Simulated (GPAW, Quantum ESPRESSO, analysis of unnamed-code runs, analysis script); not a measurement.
# GaN (F-43m):Mg_Ga, transition levels from a 54-atom cell (GPAW)

At which Fermi levels does Mg_Ga in GaN (F-43m) change its charge? Model: a cell of 54 host atoms with 1 Ga taken out and 1 Mg put in.

Calculated with GPAW 26.7.0; GPAW plane-wave PAW DFT, PBEsol.

### 1. Set-up

The cell holds 54 atoms: 26 Ga, 27 N and 1 Mg. Its edges and angles: a = 9.536 Å, b = 9.536 Å, c = 9.536 Å, α = 60.0°, β = 60.0°, γ = 60.0°. It derives from GaN (space group F-43m). Nearest the centre at fractional (0.333, 0.667, 0.667): Mg35 at 0.00 Å, N34 at 1.95 Å, N30 at 1.95 Å, N18 at 1.95 Å, N36 at 1.95 Å, Ga47 at 3.18 Å, Ga23 at 3.18 Å, Ga31 at 3.18 Å.

Structure file:

```xyz
54
Lattice="0.0000 6.7431 6.7431 6.7431 0.0000 6.7431 6.7431 6.7431 0.0000" Properties=species:S:1:pos:R:3 pbc="T T T"
Ga    0.0000    0.0000    0.0000
N     1.1239    1.1239    1.1239
Ga    2.2477    2.2477    0.0000
N     3.3716    3.3716    1.1239
Ga    4.4954    4.4954    0.0000
N     5.6193    5.6193    1.1239
Ga    2.2477    0.0000    2.2477
N     3.3716    1.1239    3.3716
Ga    4.4954    2.2477    2.2477
N     5.6193    3.3716    3.3716
Ga    6.7431    4.4954    2.2477
N     7.8670    5.6193    3.3716
Ga    4.4954    0.0000    4.4954
N     5.6193    1.1239    5.6193
Ga    6.7431    2.2477    4.4954
N     7.8670    3.3716    5.6193
Ga    8.9908    4.4954    4.4954
N    10.1147    5.6193    5.6193
Ga    0.0000    2.2477    2.2477
N     1.1239    3.3716    3.3716
Ga    2.2477    4.4954    2.2477
N     3.3716    5.6193    3.3716
Ga    4.4954    6.7431    2.2477
N     5.6193    7.8670    3.3716
Ga    2.2477    2.2477    4.4954
N     3.3716    3.3716    5.6193
Ga    4.4954    4.4954    4.4954
N     5.6193    5.6193    5.6193
Ga    6.7431    6.7431    4.4954
N     7.8670    7.8670    5.6193
Ga    4.4954    2.2477    6.7431
N     5.6193    3.3716    7.8670
Ga    6.7431    4.4954    6.7431
N     7.8670    5.6193    7.8670
Mg    8.9908    6.7431    6.7431
N    10.1147    7.8670    7.8670
Ga    0.0000    4.4954    4.4954
N     1.1239    5.6193    5.6193
Ga    2.2477    6.7431    4.4954
N     3.3716    7.8670    5.6193
Ga    4.4954    8.9908    4.4954
N     5.6193   10.1147    5.6193
Ga    2.2477    4.4954    6.7431
N     3.3716    5.6193    7.8670
Ga    4.4954    6.7431    6.7431
N     5.6193    7.8670    7.8670
Ga    6.7431    8.9908    6.7431
N     7.8670   10.1147    7.8670
Ga    4.4954    4.4954    8.9908
N     5.6193    5.6193   10.1147
Ga    6.7431    6.7431    8.9908
N     7.8670    7.8670   10.1147
Ga    8.9908    8.9908    8.9908
N    10.1147   10.1147   10.1147
```

The host's dielectric constants go in as inputs: 6.01 for the electrons alone, 10.54 with the ions, from a response run on this crystal (DFPT, PBEsol, ph.x of Quantum ESPRESSO) at that run's own cell.

The cell's shortest repeat is 9.5 Å.

### 2. GPAW: the charge states

Each charge needs its own total energy at its own relaxed structure. GPAW starts from the structures that Quantum ESPRESSO relaxed in the same cell. A uniform background keeps charged cells neutral.

Method: GPAW plane-wave PAW DFT, PBEsol. One state in full; the table below says how the others differ.

run.py

```python
import numpy as np
from ase.io import read, write
from ase.parallel import parprint, world
from gpaw import GPAW, PW
from gpaw import setup_paths
from ase.optimize import BFGS

setup_paths.insert(0, '.')
atoms = read('POSCAR')
calc = GPAW(mode=PW(550),
            xc='PBEsol',
            kpts=[[0.25, 0.25, 0.25]],
            charge=-1,
            occupations={'name': 'fermi-dirac', 'width': 0.001},
            nbands=120,
            convergence={'density': 1e-05, 'forces': 0.001},
            maxiter=150,
            symmetry='off',
            txt='gpaw.txt')
atoms.calc = calc
opt = BFGS(atoms, trajectory='relax.traj', logfile='-')
done = opt.run(fmax=0.025, steps=80)
parprint('Converged:', done)
energy = atoms.get_potential_energy()
forces = atoms.get_forces()
parprint(f'Energy: {energy:.6f} eV, largest force {np.linalg.norm(forces, axis=1).max():.4f} eV/A')
calc.write('gs.gpw')
write('final.xyz', atoms)
for s in range(calc.get_number_of_spins()):
    parprint('Levels (eV), spin', s, calc.get_eigenvalues(kpt=0, spin=s)[-16:].round(3))
field = calc.get_electrostatic_potential()
if world.rank == 0:
    np.save('potential.npy', field)
field = calc.get_pseudo_density()
if world.rank == 0:
    np.save('density.npy', field)
```

POSCAR

```
Ga N  Ga N  Ga N  Ga N  Ga N  Ga N  Ga N  Ga N  Ga N  Ga N  Ga N  Ga N  Ga N  Ga N  Ga N  Ga N  Ga N  Mg N  Ga N  Ga N  Ga N  Ga N  Ga N  Ga N  Ga N  Ga N  Ga N 
 1.0000000000000000
     0.0000000000000000    6.7431053181982090    6.7431053181982090
     6.7431053181982090    0.0000000000000000    6.7431053181982090
     6.7431053181982090    6.7431053181982090    0.0000000000000000
 Ga  N   Ga  N   Ga  N   Ga  N   Ga  N   Ga  N   Ga  N   Ga  N   Ga  N   Ga  N   Ga  N   Ga  N   Ga  N   Ga  N   Ga  N   Ga  N   Ga  N   Mg  N   Ga  N   Ga  N   Ga  N   Ga  N   Ga  N   Ga  N   Ga  N   Ga  N   Ga  N  
   1   1   1   1   1   1   1   1   1   1   1   1   1   1   1   1   1   1   1   1   1   1   1   1   1   1   1   1   1   1   1   1   1   1   1   1   1   1   1   1   1   1   1   1   1   1   1   1   1   1   1   1   1   1
Direct
  0.0003278678710313 -0.0001760486096311 -0.0007578675946257
  0.0832611121079859  0.0834777921713191  0.0831373233836588
[... 14 atom lines left out ...]
 -0.0005751678858318  0.6682923071714474  0.6682657268445380
  0.0732818485888425  0.7538433776238500  0.7536225996849892
[... 2 atom lines left out ...]
  0.3342684082059017 -0.0021823876691352  0.3334767613072666
[... 1 atom line left out ...]
  0.3342048026977221 -0.0022333797300708  0.6682494417653511
[... 5 atom lines left out ...]
  0.3343611482833035  0.3329471582078000  0.6684666408787759
  0.4195913312045531  0.4070726606046899  0.7539685187943957
[... 2 atom lines left out ...]
  0.3345583418154235  0.6680541065876120  0.3335466338408933
  0.4199422965447123  0.7532703441931857  0.4077540651075998
  0.3329312190476250  0.6664592099701009  0.6672624468955353
  0.4197822400317871  0.7533061060776172  0.7539896436186887
[... 10 atom lines left out ...]
  0.6641435718647037  0.3331846846752618  0.6684419189985862
[... 3 atom lines left out ...]
  0.6645434343912366  0.6679562595021823  0.3334033597170738
[... 2 atom lines left out ...]
  0.7499086221669611  0.7499911190669971  0.7501362173732973
```

Command:

```
> gpaw-setup -f PBEsol Ga Mg N
> OMP_NUM_THREADS=1 mpirun -n 8 gpaw python run.py > stdout
```

The program printed:

```text
[shortened: banners, details of potentials and solvers, and blank lines are left out]
Input parameters:
  mode=PW(ecut=550.0),
  charge=-1,
  convergence={'density': 1e-05, 'forces': 0.001},
  kpts=KPoints(kpts=array([[0.25, 0.25, 0.25]])),
  maxiter=150,
  nbands=120,
  occupations=Occupations(name='fermi-dirac', width=0.001),
  symmetry=Symmetry(point_group=False, time_reversal=False),
  xc=XC(name='PBEsol')
Atoms  # Å, Bohr magnetons
|    | symbol |         x |         y |         z |    initial magnetic moments |
|  0 |     Ga | -0.006297 | -0.002900 |  0.001024 | ( 0.0000,  0.0000,  0.0000) |
[...]
Unit cell  # Å
| periodic |        x |        y |        z |  lengths |    angles |
|      yes | 0.000000 | 6.743105 | 6.743105 | 9.536191 | 60.000000 |
|      yes | 6.743105 | 0.000000 | 6.743105 | 9.536191 | 60.000000 |
|      yes | 6.743105 | 6.743105 | 0.000000 | 9.536191 | 60.000000 |
Number of symmetries: 1
|   | kind |            matrix            |
| 0 |  E   |  1, 0, 0,  0, 1, 0,  0, 0, 1 |
BZ-sampling:
  Number of BZ points: 1
  Number of IBZ points: 1
K-points  # in reciprocal-cell coordinates
|   |                                coordinates |     weight |
| 0 | (  0.25000000,   0.25000000,   0.25000000) | 1.00000000 |
Plane wave coefficients: 17940
Cutoff: 550.0 eV
Spin-components: 1 (collinear spins)
Bands:           120
Projectors:      270
Spin-degeneracy: 2
Datatype:        complex128
Density:
  Valence electrons: 223.0
  Components: 1
  Grid points: [54 54 54]
  Charge: -1.0  # |e|
Potential:
  Grid points: [54 54 54]
species:
  Ga:
    valence: 3
[...]
|iter:   2| | -361.820535 | -1.17 | -0.60 |      |
|iter:   3| | -328.685233 | +0.24 | -0.65 |      |
|iter:   4| | -329.224745 | -1.06 | -1.31 |      |
[...]
|iter:  15| | -329.244192c| -6.86 | -5.46c|      |
|iter:  16| | -329.244192c| -7.30 | -5.75c|      |
|iter:  17| | -329.244192c| -7.64c| -6.07c|      |
|iter:  18| | -329.244192c| -7.99c| -6.26c|-3.50c|
Converged in 18 steps
[...]
Energy contributions relative to reference atoms: (reference = -1419244.197987)
Energy contributions:
  Kinetic:         929.292081
  Coulomb:        -782.796658
  Zero:              0.388795
  External:          0.000000
  Xc:             -476.128410
  Entropy:          -0.000000
[...]
Free energy:    -329.244192
  Extrapolated:   -329.244192
[...]
Fermi level: 6.491
[...]
| band index |      eig [eV] | occ [0-2] |
|          0 |       -65.880 |     2.000 |
[...]
Gap: 2.433 eV
[...]
Forces  # eV/Ang
|        x |        y |        z |
|  0.03372 |  0.01235 | -0.00173 |  # Ga   0
[...]
SCF iterations
|iter     | |      energy | eigst |  dens |force |
[...]
Converged in 10 steps
[...]
Energy contributions relative to reference atoms: (reference = -1419244.197987)
Energy contributions:
  Kinetic:         924.622107
  Coulomb:        -778.705959
  Zero:              0.377884
  External:          0.000000
  Xc:             -475.569207
  Entropy:          -0.000000
[...]
Free energy:    -329.275174
  Extrapolated:   -329.275174
[...]
Fermi level: 6.491
[...]
| band index |      eig [eV] | occ [0-2] |
|          0 |       -65.654 |     2.000 |
[...]
Gap: 2.430 eV
[...]
Forces  # eV/Ang
|        x |        y |        z |
|  0.00895 |  0.00342 | -0.00314 |  # Ga   0
[key lines of the parts left out:]
dipole moment: (264.578591, 128.765512, 128.426714)  # |e|*Ang
```

Wall time 1.8 min (8 MPI ranks of Arm Neoverse V2, shared host); peak memory 2.4 GiB; 14 min of CPU time.

The runs, on 8 MPI ranks of Arm Neoverse V2, shared host:

```tsv
charge	moment held (μB)	k-points	occupations	outcome	force calls	largest force component (eV/Å)	time
−1	no spin	one point at (¼, ¼, ¼)	0.001 eV wide	converged	6	0.014	1.8 min
−1	no spin	2×2×2 shifted by half a step	0.001 eV wide	converged	1	0.067	4.4 min
0	1	one point at (¼, ¼, ¼)	0.001 eV wide	converged	8	0.012	5.1 min
0	1	2×2×2 shifted by half a step	0.001 eV wide	converged	1	0.17	13 min
```

### 3. Corrections and levels

A charged cell interacts with its periodic copies and the background. The energy of a point charge, screened by the host's static dielectric constant, removes the leading part. The potential at far atoms (Gaussian weight of 0.7 Å), less the host's and less the model's, gives a shift, which enters times the charge.

The host is the defect-free supercell at the same k-points; band edges come from the unit cell, dense mesh. Chemical potentials: Ga (alpha-Ga (Cmce)), Mg (hcp) and N (N2 molecule), in the same program.

GPAW, by state, in eV:

```tsv
charge	moment (μB)	energy over the host, electrons at the valence top	point-charge term	shift at far sites	its spread	correction
−1	0	2.785	0.232	-0.052	0.030	0.284
0	1	2.917	0.000	-0.129	0.013	0.000
```

Potentials at atomic sites for charge −1, some of the atoms:

```tsv
atom	distance from the model charge, at the starting site (Å)	potential less the host's (eV)	point-charge model (eV)
N34	1.989	0.463	0.241
N36	1.996	0.473	0.239
Ga51	3.166	-0.027	0.015
Ga17	3.167	-0.026	0.015
Ga13	3.170	-0.027	0.015
Ga5	3.172	-0.027	0.015
N16	3.726	-0.091	-0.034
N22	3.729	-0.092	-0.034
N4	3.731	-0.087	-0.035
N26	3.733	-0.091	-0.035
Ga7	4.489	-0.191	-0.078
Ga3	4.491	-0.191	-0.078
N50	4.895	-0.075	-0.065
N54	4.898	-0.080	-0.065
Ga9	5.503	-0.168	-0.078
Ga19	5.504	-0.141	-0.078
N10	5.837	-0.173	-0.081
N40	5.838	-0.144	-0.096
```

Levels between the charges obtained, the lowest state of each, in eV from the valence top:

```tsv
level	corrected	uncorrected
(0/−1)	0.152	-0.132
```

Limit set by the element alone; other compounds of these elements are not counted. Chemical potentials from the elements' reference states: Ga 0.00 eV, N -0.99 eV, Mg 0.00 eV. Formation energy by charge state (Ga-rich; gap 1.77 eV):

```tsv
charge	at valence top (eV)	at conduction bottom (eV)	correction included (eV)
0	1.42	1.42	0.00
−1	1.57	-0.20	0.28
```

```csv
Fermi level (eV),lowest formation energy (eV)
0.00,1.42
0.16,1.41
0.32,1.25
0.48,1.09
0.64,0.93
0.80,0.77
0.97,0.60
1.13,0.44
1.29,0.28
1.45,0.12
1.61,-0.04
1.77,-0.20
```

Limit set by the element alone; other compounds of these elements are not counted. Chemical potentials from the elements' reference states: N 0.00 eV, Ga -0.99 eV, Mg 0.00 eV. Formation energy by charge state (N-rich; gap 1.77 eV):

```tsv
charge	at valence top (eV)	at conduction bottom (eV)	correction included (eV)
0	0.42	0.42	0.00
−1	0.58	-1.20	0.28
```

```csv
Fermi level (eV),lowest formation energy (eV)
0.00,0.42
0.16,0.42
0.32,0.25
0.48,0.09
0.64,-0.07
0.80,-0.23
0.97,-0.39
1.13,-0.55
1.29,-0.71
1.45,-0.87
1.61,-1.03
1.77,-1.20
```

### 4. Results

```
gap of the host                                                                                             : 1.77 eV
formation energy at charge minus 1, Fermi level at the valence top, the exchanged atoms from their elements : 1.57 eV
```

**Reading.** With GPAW, Mg_Ga has (0/−1) at 0.15 eV from the valence top, in doubt (see the remarks), in a gap of 1.77 eV (charges −1 to 0 were run). The largest correction, 0.284 eV at charge −1, is 0.232 eV from the point charge and 0.052 eV from the shift. (0/−1) stands at 0.15 eV corrected and at 0.00 eV with the shift of the neutral cell alone; the second value is within 0.25 eV of a band edge or past it. The correction assumes a bound carrier. At charge 0 the farther half of the atoms holds 42 % of the site moments, so the unpaired carrier is spread over the cell. At charge 0 the lowest empty level stands within 0.1 eV of the host's valence top or under it, so that hole isn't clearly bound. At the relaxations' single k-point the defect-free supercell missed the unit cell's energy by 0.08 eV an atom, so the energies were taken again on a 2×2×2 mesh, where forces reach 0.17 eV/Å: the structures are not quite minima there. Under Ga-rich conditions the lowest formation energy of the charges run is negative for Fermi levels from 1.57 to 1.77 eV. Under N-rich conditions the lowest formation energy of the charges run is negative for Fermi levels from 0.58 to 1.77 eV. The foreign element is taken from its own standard phase; compounds that it forms with the host's elements would lower its chemical potential, for oxides and fluorides by several eV, and raise these energies as much. Where the chemical potentials rest on the N2 molecule, as in the limit rich in that element, it is taken at 0 K, with no correction of the binding and no zero-point energy. Limits: PBEsol makes the gap too small and tends to spread out bound carriers; force components of up to 0.17 eV/Å remain in a run at the final settings.

[Logs are printed without paths, hosts, clocks, repeated set-up lines and the standing remarks that a program may print on its own settings, such as how far it seeks lower states.]

[Hosts, paths, dates, database ids (printed as entryN), source tags and the programs' standing remarks are cut or masked in the printed files.]

[Where a table of states has a column of steps, it counts the stored structures, which are thinned; the runs took as many ionic steps or more.]

[For some hosts the program warned that the k-mesh of the response run may be too coarse for force constants and the static dielectric constant; such warnings are not shown here.]

[This study's Quantum ESPRESSO runs used version 7.5.]
